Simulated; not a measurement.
# The self-interstitial C_i (6-fold void) in SiC (P6_3mc) at charge −1

Aim: the structure, spin and electronic states of C_i (6-fold void) in SiC (P6_3mc) with charge −1. The model is a cell of 108 host atoms with 1 C put in.

Program: an electronic-structure code. Level of theory: plane-wave PAW DFT, r2SCAN; relaxation and single points of a defect supercell at fixed charge in a uniform background. Results are calculated unless marked as measured.

### 1. The structure

The cell holds 109 atoms: 54 Si and 55 C. Cell: a = 9.236 Å, b = 9.236 Å, c = 15.108 Å, α = 90.0°, β = 90.0°, γ = 120.0°. It derives from SiC (space group P6_3mc). Nearest the centre at fractional (0.111, 0.222, 0.437): C109 at 0.00 Å, Si5 at 2.01 Å, Si53 at 2.01 Å, Si17 at 2.01 Å, C8 at 2.01 Å, C56 at 2.01 Å, C20 at 2.01 Å, Si74 at 2.37 Å. The cell carries charge −1.

Screening for the image-charge correction: ε∞ = (7.09, 7.09, 7.35), ε0 = (10.43, 10.43, 10.95), computed on the host (DFPT, PBEsol, on the r2SCAN cell), and a cell off the functional's own equilibrium shifts the ionic part.

The cell's shortest repeat is 9.2 Å.

The total moment is held at 1 μB.

### 2. Relaxation, r2SCAN

Random displacements of about 0.05 Å break the site symmetry at the start, so that the relaxation can reach a distorted minimum if there is one. Forces are taken at one point at (¼, ¼, ¼). The cell holds 1 electron more than the neutral one, with a uniform background that keeps it neutral on the whole. The electron count is odd, so at least one spin is unpaired; this run locks the moment at 1 μB.

Input file qm1_M1.relax/input.yaml:

```yaml
crystal:
  lattice:
    - [9.23599493, 0.0, 0.0]
    - [-4.61799746, 7.99860624, 0.0]
    - [0.0, 0.0, 15.1078644]
  atoms:
    - { symbol: Si, position: [0.11111111, 0.22222222, 0.8329854] }
    - { symbol: Si, position: [0.22222222, 0.11111111, 0.3329854] }
    - { symbol: Si, position: [0.22222222, 0.11111111, 0.66650102] }
    - { symbol: Si, position: [0.11111111, 0.22222222, 0.16650102] }
    - { symbol: Si, position: [0.0, 0.0, 0.49972248] }
[... 2 atom lines left out ...]
    - { symbol: C, position: [0.0, 0.0, 0.37436694] }
    - { symbol: C, position: [0.11111111, 0.22222222, 0.70799668] }
    - { symbol: C, position: [0.22222222, 0.11111111, 0.20799668] }
    - { symbol: C, position: [0.22222222, 0.11111111, 0.54152848] }
[... 2 atom lines left out ...]
    - { symbol: Si, position: [0.22222222, 0.44444444, 0.3329854] }
    - { symbol: Si, position: [0.22222222, 0.44444444, 0.66650102] }
[... 1 atom line left out ...]
    - { symbol: Si, position: [0.0, 0.33333333, 0.49972248] }
[... 2 atom lines left out ...]
    - { symbol: C, position: [0.0, 0.33333333, 0.37436694] }
[... 1 atom line left out ...]
    - { symbol: C, position: [0.22222222, 0.44444444, 0.20799668] }
    - { symbol: C, position: [0.22222222, 0.44444444, 0.54152848] }
[... 2 atom lines left out ...]
    - { symbol: Si, position: [0.22222222, 0.77777778, 0.3329854] }
[... 2 atom lines left out ...]
    - { symbol: Si, position: [0.0, 0.66666667, 0.49972248] }
[... 2 atom lines left out ...]
    - { symbol: C, position: [0.0, 0.66666667, 0.37436694] }
[... 2 atom lines left out ...]
    - { symbol: C, position: [0.22222222, 0.77777778, 0.54152848] }
[... 2 atom lines left out ...]
    - { symbol: Si, position: [0.55555556, 0.11111111, 0.3329854] }
[... 2 atom lines left out ...]
    - { symbol: Si, position: [0.33333333, 0.0, 0.49972248] }
[... 2 atom lines left out ...]
    - { symbol: C, position: [0.33333333, 0.0, 0.37436694] }
[... 2 atom lines left out ...]
    - { symbol: C, position: [0.55555556, 0.11111111, 0.54152848] }
[... 2 atom lines left out ...]
    - { symbol: Si, position: [0.55555556, 0.44444444, 0.3329854] }
[... 2 atom lines left out ...]
    - { symbol: Si, position: [0.33333333, 0.33333333, 0.49972248] }
[... 2 atom lines left out ...]
    - { symbol: C, position: [0.33333333, 0.33333333, 0.37436694] }
[... 2 atom lines left out ...]
    - { symbol: C, position: [0.55555556, 0.44444444, 0.54152848] }
[... 2 atom lines left out ...]
    - { symbol: Si, position: [0.55555556, 0.77777778, 0.3329854] }
[... 2 atom lines left out ...]
    - { symbol: Si, position: [0.33333333, 0.66666667, 0.49972248] }
[... 2 atom lines left out ...]
    - { symbol: C, position: [0.33333333, 0.66666667, 0.37436694] }
[... 2 atom lines left out ...]
    - { symbol: C, position: [0.55555556, 0.77777778, 0.54152848] }
[... 2 atom lines left out ...]
    - { symbol: Si, position: [0.88888889, 0.11111111, 0.3329854] }
    - { symbol: Si, position: [0.88888889, 0.11111111, 0.66650102] }
[... 1 atom line left out ...]
    - { symbol: Si, position: [0.66666667, 0.0, 0.49972248] }
[... 2 atom lines left out ...]
    - { symbol: C, position: [0.66666667, 0.0, 0.37436694] }
[... 1 atom line left out ...]
    - { symbol: C, position: [0.88888889, 0.11111111, 0.20799668] }
    - { symbol: C, position: [0.88888889, 0.11111111, 0.54152848] }
[... 2 atom lines left out ...]
    - { symbol: Si, position: [0.88888889, 0.44444444, 0.3329854] }
[... 2 atom lines left out ...]
    - { symbol: Si, position: [0.66666667, 0.33333333, 0.49972248] }
[... 2 atom lines left out ...]
    - { symbol: C, position: [0.66666667, 0.33333333, 0.37436694] }
[... 2 atom lines left out ...]
    - { symbol: C, position: [0.88888889, 0.44444444, 0.54152848] }
[... 2 atom lines left out ...]
    - { symbol: Si, position: [0.88888889, 0.77777778, 0.3329854] }
[... 2 atom lines left out ...]
    - { symbol: Si, position: [0.66666667, 0.66666667, 0.49972248] }
[... 2 atom lines left out ...]
    - { symbol: C, position: [0.66666667, 0.66666667, 0.37436694] }
[... 2 atom lines left out ...]
    - { symbol: C, position: [0.88888889, 0.77777778, 0.54152848] }
[... 1 atom line left out ...]
    - { symbol: C, position: [0.111111, 0.222222, 0.437048] }
  host:
    repeats: [3, 3, 1]
    atoms:
      - { symbol: Si, position: [0.33333333, 0.66666667, 0.8329854] }
      - { symbol: Si, position: [0.66666667, 0.33333333, 0.3329854] }
      # ... 10 more atoms of the perfect host
total_charge: -1
basis:
  ecutwfc: 500
  xc_grid: 2
hamiltonian:
  xc: r2scan
  pseudopotentials: { kind: paw, paw: { folder: soft_1 } }
kpoints:
  mp_grid: { grid: [1, 1, 1], shift: [0.25, 0.25, 0.25] }
magnetization:
  spin_polarized: true
  initial_magnetization: 1
  spin_locking: { lock_magnetization: hard }
scf:
  occupations: { method: fixed }
  max_iter: 80
output:
  forces: true
  charged_corrections:
    epsilon: [7.09, 7.09, 7.35]
    static_epsilon: [10.43, 10.43, 10.95]
    defect_position: [0.111111, 0.222222, 0.437048]
relax:
  f_tol: 0.02
  max_steps: 80
  random_displacement: { amplitude: 0.05, seed: 8853 }
checkpoint:
  write: "../qm1_M1.relax.run"
  compress: false
  write_wavefunctions: true
  write_every: 100000
```

The run is started by

```console
$ dft run input.yaml --threads 4 --pin off --max-ram 15073MiB --backend cpu --events-out ev --progress --plain --runs-dir out
```

Numbers of over 12 decimals in the logs are rounded to 6 here.

The log of the run:

```text
[... repeated set-up lines and file paths are left out, and long positions are rounded to six places ...]
Warning: This run holds its total moment fixed (magnetization.spin_locking.lock_magnetization: hard) and mixes its density by anderson or broyden (scf.mixing.algorithm, typed or taken by auto). [...]
Engine: dft, aarch64-unknown-linux-gnu
Pseudopotentials: kind: paw
Pseudopotential: Si, paw, valence charge 4, recommended cutoff 500 eV (meta_gga), soft_1/Si.paw
Pseudopotential: C, paw, valence charge 4, recommended cutoff 500 eV (meta_gga), soft_1/C.paw
Functional definition: r2SCAN
  parameter k0 = 0.174
  parameter k1 = 0.065
  parameter a1 = 4.9479
  exchange = r2scan_x(k0 = k0, k1 = k1, a1 = a1)
  correlation = r2scan_c
Crystal: 109 atoms, lattice volume = 1116.095 Å³
Basis set: ecut = 500 eV, 28399 PW (Γ), exchange–correlation on 144×144×240 points (8 copies of the dense FFT grid, shifted against one another)
Bands: 328, of which v1, the nominal top of the filled ones, is band 219 counted from 1 (218 counted from 0)
Symmetry: 1 space group operations
k-points: 1
Non-local potential: Si, projectors of the file, l = 0: 2, l = 1: 2, l = 2: 1
Non-local potential: C, projectors of the file, l = 0: 2, l = 1: 2, l = 2: 1
PAW form: soft (Blöchl's): semilocal exchange-correlation on the pseudo side does not see the compensation charge
PAW frozen core: Si, regenerated for the run's functional (the file was generated under x = pbe(κ = 0.804, μ = 0.219515), c = pbe(β = 0.066725))
PAW frozen core: C, regenerated for the run's functional (the file was generated under x = pbe(κ = 0.804, μ = 0.219515), c = pbe(β = 0.066725))
PAW one-centre angular grid: Si, 302 points (default); XC on 160 Gauss nodes
PAW one-centre angular grid: C, 302 points (default); XC on 219 of its mesh's 2255 points in the sphere
Initial density: superposition of atomic densities (chi_scale 0.1, normalization cell)
Starting moments: Σ|m| = 1 μB on 109 of 109 sites
Initial wavefunctions: pseudopotential atomic-orbital guess
Functional: x = r2scan, c = r2scan; τ floored in thin density (d = 2e-4 eV/Å³)
SCF iter   1: F=—  HF=-48432.471696 eV  |F-HF|=—  |Δ(HF+E_count)|=         —  Δρ=7.19e-2 (↑7.19e-2 ↓7.14e-2)  dr2=2.84e2  dr2_τ=7.49e0  dr2_m=1.55e-1  M=1.000 μB ∫|m|=1.010 μB  β_m=1.20  ethr=3.10e-3  ⟨swp⟩=5.0  Hψ=2248  notcnv=0  defer=210
preconditioner: auto → Resta (q_TF=auto, 2.334 Å⁻¹)  ε∞=3.9  [insulator: Δε(μ)=0.217 eV  Ē_g=13.713 eV  n_scr=244 (ndim 8)  ℏωp=23.2 eV  f_vac=0.000  ε∞_Penn≈3.9]
spin=Collinear: Resta preconditioning applied to the charge; magnetization (m = ρ↑ − ρ↓) channel mixes plain (no charge-response kernel on spin).
SCF iter   2: F=—  HF=-48377.287112 eV  |F-HF|=—  |Δ(HF+E_count)|=    5.52e1  Δρ=4.16e-2 (↑4.16e-2 ↓4.16e-2)  dr2=9.21e1  dr2_τ=3.84e-1  dr2_m=5.68e-3  M=1.000 μB ∫|m|=1.220 μB  β_m=1.20  ethr=3.10e-3  ⟨swp⟩=3.0  Hψ=1129  notcnv=0  defer=212  κ⁻¹=1.0e0(r=1)
SCF iter   3: F=—  HF=-48360.525050 eV  |F-HF|=—  |Δ(HF+E_count)|=    1.68e1  Δρ=1.59e-2 (↑1.58e-2 ↓1.59e-2)  dr2=8.74e0  dr2_τ=3.49e-2  dr2_m=1.17e-2  M=1.000 μB ∫|m|=1.577 μB  β_m=1.20  ethr=3.10e-3  ⟨swp⟩=3.0  Hψ=910  notcnv=0  defer=211  κ⁻¹=6.1e-2(r=2)
SCF iter   4: F=—  HF=-48361.153606 eV  |F-HF|=—  |Δ(HF+E_count)|=   6.29e-1  Δρ=1.07e-2 (↑1.07e-2 ↓1.06e-2)  dr2=3.06e0  dr2_τ=2.39e-2  dr2_m=2.81e-3  M=1.000 μB ∫|m|=1.618 μB  β_m=1.20  ethr=2.00e-3  ⟨swp⟩=3.0  Hψ=681  notcnv=0  defer=213  κ⁻¹=2.5e-2(r=3)
SCF iter   5: F=—  HF=-48361.463396 eV  |F-HF|=—  |Δ(HF+E_count)|=   3.10e-1  Δρ=6.99e-3 (↑6.99e-3 ↓6.99e-3)  dr2=1.25e0  dr2_τ=7.47e-3  dr2_m=4.17e-3  M=1.000 μB ∫|m|=1.764 μB  β_m=1.20  ethr=7.01e-4  ⟨swp⟩=2.5  Hψ=456  notcnv=0  defer=215  κ⁻¹=2.9e-3(r=4)
SCF iter   6: F=—  HF=-48361.728859 eV  |F-HF|=—  |Δ(HF+E_count)|=   2.65e-1  Δρ=1.52e-3 (↑1.52e-3 ↓1.34e-3)  dr2=6.06e-2  dr2_τ=5.07e-4  dr2_m=2.65e-3  M=1.000 μB ∫|m|=2.143 μB  β_m=1.20  ethr=2.86e-4  ⟨swp⟩=3.0  Hψ=899  notcnv=0  defer=215  κ⁻¹=1.4e-4(r=5)
SCF iter   7: F=—  HF=-48361.739901 eV  |F-HF|=—  |Δ(HF+E_count)|=   1.10e-2  Δρ=1.16e-3 (↑1.16e-3 ↓1.01e-3)  dr2=3.85e-2  dr2_τ=2.21e-4  dr2_m=1.03e-3  M=1.000 μB ∫|m|=2.175 μB  β_m=1.20  ethr=1.39e-5  ⟨swp⟩=3.0  Hψ=896  notcnv=0  defer=215  κ⁻¹=3.7e-5(r=6)
SCF iter   8: F=—  HF=-48361.747485 eV  |F-HF|=—  |Δ(HF+E_count)|=   7.58e-3  Δρ=5.75e-4 (↑5.75e-4 ↓4.46e-4)  dr2=5.55e-3  dr2_τ=5.69e-5  dr2_m=6.31e-4  M=1.000 μB ∫|m|=2.212 μB  β_m=1.20  ethr=8.81e-6  ⟨swp⟩=4.0  Hψ=901  notcnv=0  defer=215  κ⁻¹=9.4e-6(r=7)
SCF iter   9: F=—  HF=-48361.752255 eV  |F-HF|=—  |Δ(HF+E_count)|=   4.77e-3  Δρ=3.03e-4 (↑2.33e-4 ↓3.03e-4)  dr2=3.25e-3  dr2_τ=3.02e-5  dr2_m=2.14e-4  M=1.000 μB ∫|m|=2.190 μB  β_m=1.20  ethr=1.27e-6  ⟨swp⟩=3.0  Hψ=1110  notcnv=0  defer=215  κ⁻¹=4.6e-6(r=8)
SCF iter  10: F=—  HF=-48361.753240 eV  |F-HF|=—  |Δ(HF+E_count)|=   9.85e-4  Δρ=1.68e-4 (↑1.68e-4 ↓1.51e-4)  dr2=6.27e-4  dr2_τ=5.53e-6  dr2_m=5.73e-5  M=1.000 μB ∫|m|=2.189 μB  β_m=1.20  ethr=7.44e-7  ⟨swp⟩=3.0  Hψ=896  notcnv=0  defer=215  κ⁻¹=2.5e-6(r=8)
[...]
relax step  20: F+E_penalty+E_count = -48369.15771523 eV  Δ(F+E_penalty+E_count) = +3.895e-5 eV  max|allowed force component| = 2.650e-2 eV/Å  Δτ_max = 0.0050 Å  (8 SCF iters, rejected (line search))
[...]
relax step  21: F+E_penalty+E_count = -48369.15813458 eV  Δ(F+E_penalty+E_count) = -3.804e-4 eV  max|allowed force component| = 5.427e-3 eV/Å  Δτ_max = 0.0022 Å  (8 SCF iters, accepted)
NSCF: frozen V_eff on 1 k-points
the band table was solved once a step of the walk had ended and its energy, with any forces and stress, was formed, with the checks that follow a solve (3439 applications of the Hamiltonian). They found nothing against the state; [...]
iter 1 solved again at ethr=1.43e-12 eV; its pass at ethr=3.10e-3 eV (dr2=6.25e-9 eV) is discarded
SCF iter   1: F=—  HF=-48369.158135 eV  |F-HF|=—  |Δ(HF+E_count)|=         —  Δρ=4.89e-7 (↑4.89e-7 ↓4.43e-7)  dr2=6.23e-9  dr2_τ=3.69e-11  dr2_m=7.36e-11  M=1.000 μB ∫|m|=1.161 μB  β_m=1.20  ethr=1.43e-12  ⟨swp⟩=3.0  Hψ=2288  notcnv=0
SCF iter   2: F=-48369.158135 eV  HF=-48369.158135 eV  |F-HF|=1.71e-9  |Δ(HF+E_count)|=   1.47e-9  Δρ=3.40e-7 (↑3.40e-7 ↓3.23e-7)  dr2=3.07e-9  dr2_τ=1.76e-11  dr2_m=1.35e-11  M=1.000 μB ∫|m|=1.161 μB  ethr=1.43e-12  ⟨swp⟩=2.5  Hψ=1103  notcnv=0
SCF 22 converged in 2 iterations: F = -48369.158135 eV  dr2 = 3.07e-9
NSCF: frozen V_eff on 1 k-points
the band table was solved once a step of the walk had ended and its energy, with any forces and stress, was formed, with the checks that follow a solve (2126 applications of the Hamiltonian). They found nothing against the state; [...]
SCF converged after 2 iterations
Stability not checked: this state was not tested for a lower state beside it, because the mixer in use, unlike msr1, does not test its closes by its own steps (another_mixer; see scf.mixing.algorithm and scf.lower_state_search)
Magnetization: 1.0000 μB (219.0000 up, 218.0000 down)
Absolute magnetization: 1.1641 μB (∫|ρ↑−ρ↓|, with the PAW one-centre terms)
Spin contamination: 0.0070 ħ² per cell (⟨S²⟩ above its minimum at these occupations)
Per-site moments (μB) at R_I (Å): [(0.000412745, 0.776395), (0.0055432, 0.783118), (0.013387, 0.731773), [... 106 left out ...]
Free energy (F): -48369.158135 eV
Harris-Foulkes:  -48369.158135 eV  (|F-HF|=1.71e-9)
Internal energy: -48369.158135 eV  (E = F + TS)
E sigma→0 (E₀):  -48369.158135 eV
Fermi energy:    11.221727 (↑ 11.108426, ↓ 11.221727) eV
--- Per-component energies (eV) ---
  E_band       = 1411.018240
  E_kinetic    = 7343.317207
  E_local      = -5272.051394  (includes V_loc(G=0)·N_el)
  E_nonlocal   = 2411.323278
  E_hartree    = 1798.086219
  E_xc         = -5543.599654
  E_vxc        = -6453.255098  (∫ρ·V_xc dr)
  E_paw        = -33578.610543  (= ΣΔE_a)
  E_vpaw       = -515.366892  (= ΣTr[D̂ρ^β])
  E_aug_tail   = 0.000805  (compensation charges beyond the density's cutoff)
  E_vtau       = 300.877994  (kinetic-family band-sum trace: ∫τ·v_τ [+ j·A + Jᵃ·Aᵃ] dr)
  E_ewald      = -15522.134102
  E_core_change = -5.489951  (= ΣΔE_core)
  E_smearing   = -0.000000  (= −TS)
  E_closure    = -0.000000  (closes the sum)
  E_deformation_potential = -18.190943  (in the stress; not in F)
  Σ components = -48369.158135   (vs F -48369.158135, Δ=0.00e0)
--- Forces (eV/Å), atoms counted from 1 ---
  atom   1  Si    -0.00007130     0.00065921    -0.00036609
  atom   2  Si     0.00018773     0.00119672     0.00251271
  [... 2 atoms left out ...]
  atom   5  Si    -0.00379878    -0.00080065     0.00117329
  [... 2 atoms left out ...]
  atom   8  C     -0.00286844    -0.00157136    -0.00014881
  [... 5 atoms left out ...]
  atom  14  Si     0.00046547    -0.00005960    -0.00070329
  [... 2 atoms left out ...]
  atom  17  Si     0.00023705     0.00003984    -0.00148398
  [... 2 atoms left out ...]
  atom  20  C     -0.00071230     0.00085727     0.00146295
  [... 32 atoms left out ...]
  atom  53  Si     0.00144256     0.00156869    -0.00099050
  [... 2 atoms left out ...]
  atom  56  C      0.00009182     0.00161852     0.00008033
  [... 17 atoms left out ...]
  atom  74  Si    -0.00066250    -0.00067466    -0.00115423
  [... 34 atoms left out ...]
  atom 109  C      0.00543690    -0.00444880    -0.00465952
  max |Σ_I F_I| component: 2.88e-3 eV/Å
--- Charged-cell corrections in eV (Makov–Payne, q = -1.000 e, ε = [10.430, 10.430, 10.950]) ---
  F (periodic)     = -48369.158135  (uncorrected; the corrections below are reported, never added to it)
  E_corr1          = +0.166523  (monopole, q²α_M/2ε̄L, of the cell on which ε is isotropic)
  F Makov-Payne    = -48368.991612  (F + E_corr1; no measured alignment; for a localised charge, not one spread in a band: unchecked)
  no potential alignment in this run, which stands beside a crystal: run the host's input off dft write-host-input, and read the two finished runs by dft place-levels (neither reads a slab, a wire or a sheet, whose cell leaves a vacuum)
--- Band table (eV) ---
  k-point 0 ↑: bands = ["-6.7192", "-6.3656", "-6.0665", "-5.9557", [... 320 left out ...] "18.1859", "18.1978", "18.2508", "18.2735"]
  k-point 0 ↓: bands = ["-6.5415", "-6.3099", "-6.0415", "-5.9519", [... 320 left out ...] "18.1957", "18.2088", "18.2636", "18.2868"]
--- Relaxed structure (21 steps of the walk, 17 accepted, 0 SCFs on fresh bases) ---
  F+E_penalty+E_count = -48369.15813458 eV   max|allowed force component| = 5.427e-3 eV/Å
  atoms:
    - { symbol: Si, position: [0.111797, 0.221618, 0.832298] }
    - { symbol: Si, position: [0.213594, 0.114110, 0.340482] }
    [... 2 atoms left out ...]
    - { symbol: Si, position: [-0.045491, -0.019662, 0.487398] }
    [... 2 atoms left out ...]
    - { symbol: C, position: [-0.023486, -0.010024, 0.363217] }
    [... 5 atoms left out ...]
    - { symbol: Si, position: [0.222343, 0.446993, 0.331720] }
    [... 2 atoms left out ...]
    - { symbol: Si, position: [0.000310, 0.331290, 0.498515] }
    [... 2 atoms left out ...]
    - { symbol: C, position: [-0.001839, 0.332797, 0.372814] }
    [... 32 atoms left out ...]
    - { symbol: Si, position: [0.334735, 0.336130, 0.497055] }
    [... 2 atoms left out ...]
    - { symbol: C, position: [0.339711, 0.344811, 0.369549] }
    [... 17 atoms left out ...]
    - { symbol: Si, position: [0.879804, 0.111150, 0.328302] }
    [... 34 atoms left out ...]
    - { symbol: C, position: [0.160424, 0.123513, 0.494009] }
```

The job ended after 23 min (4 threads of Arm Neoverse V2, shared host; peak memory 5.3 GiB).

The steps of the relaxation:

| step | energy less that of the first step (eV) | largest force component (eV/Å) |
| --- | --- | --- |
| 1 | 0.0000 | 2.3453 |
| 2 | -3.0547 | 1.5739 |
| 3 | -4.3226 | 0.8473 |
| 4 | -4.7126 | 1.9570 |
| 5 | -5.4282 | 1.6956 |
| 6 | -5.9587 | 0.8271 |
| 7 | -6.2343 | 1.5849 |
| 8 | -6.4587 | 1.1333 |
| 9 | -6.5759 | 0.8881 |
| 10 | -6.8580 | 0.9144 |
| 11 | -6.9493 | 1.4082 |
| 12 | -7.2973 | 0.8338 |
| 13 | -7.3703 | 0.3409 |
| 14 | -7.1543 | 1.6528 |
| 15 | -7.3337 | 1.3636 |
| 16 | -7.4024 | 0.0878 |
| 17 | -7.4030 | 0.0374 |
| 18 | -7.4029 | 0.0266 |
| 19 | -7.4030 | 0.0374 |
| 20 | -7.4029 | 0.0265 |
| 21 | -7.4033 | 0.0054 |

Relaxation steps 14, 15, 18, 20 were tried and not accepted.

The atoms that moved most (Å, from the sites as typed, ahead of the random displacement, the mean shift of all atoms taken out):

| atom | dx | dy | dz | length |
| --- | --- | --- | --- | --- |
| C109 | 0.910 | -0.787 | 0.862 | 1.480 |
| C11 | 0.408 | 0.179 | 0.264 | 0.518 |
| Si5 | -0.331 | -0.154 | -0.185 | 0.409 |
| C8 | -0.172 | -0.077 | -0.167 | 0.252 |
| Si2 | -0.095 | 0.027 | 0.115 | 0.151 |
| Si3 | 0.080 | 0.009 | 0.111 | 0.137 |
| C56 | 0.005 | 0.095 | -0.071 | 0.119 |
| Si74 | -0.085 | 0.003 | -0.069 | 0.110 |

The largest force component ends at 0.0054 eV/Å, within the tolerance of 0.02 eV/Å. The energy fell by 7.40 eV, counted from the randomly displaced start.

Neighbours of C109 at the end:

| atom | distance (Å) |
| --- | --- |
| C11 | 1.429 |
| Si5 | 1.691 |
| Si53 | 1.813 |
| Si2 | 2.381 |
| Si41 | 2.452 |
| C8 | 2.493 |
| C83 | 2.659 |
| C56 | 2.659 |

Among the bonds that opened: C11–Si5 1.89 to 2.80 Å.

Among the atoms that came to bonding distance: C11–C109 1.43 Å (from 2.38).

(Part 1 of 2 ends here.)

[Logs are printed without paths, hosts, clocks, repeated set-up lines and the standing remarks that a program may print on its own settings, such as how far it seeks lower states.]

[Hosts, paths, dates, database ids (printed as entryN), source tags and the programs' standing remarks are cut or masked in the printed files.]

[A defect's name tells the site on which it was built; relaxed atoms can leave that site.]

[For some hosts the program warned that the k-mesh of the response run may be too coarse for force constants and the static dielectric constant; such warnings are not shown here.]
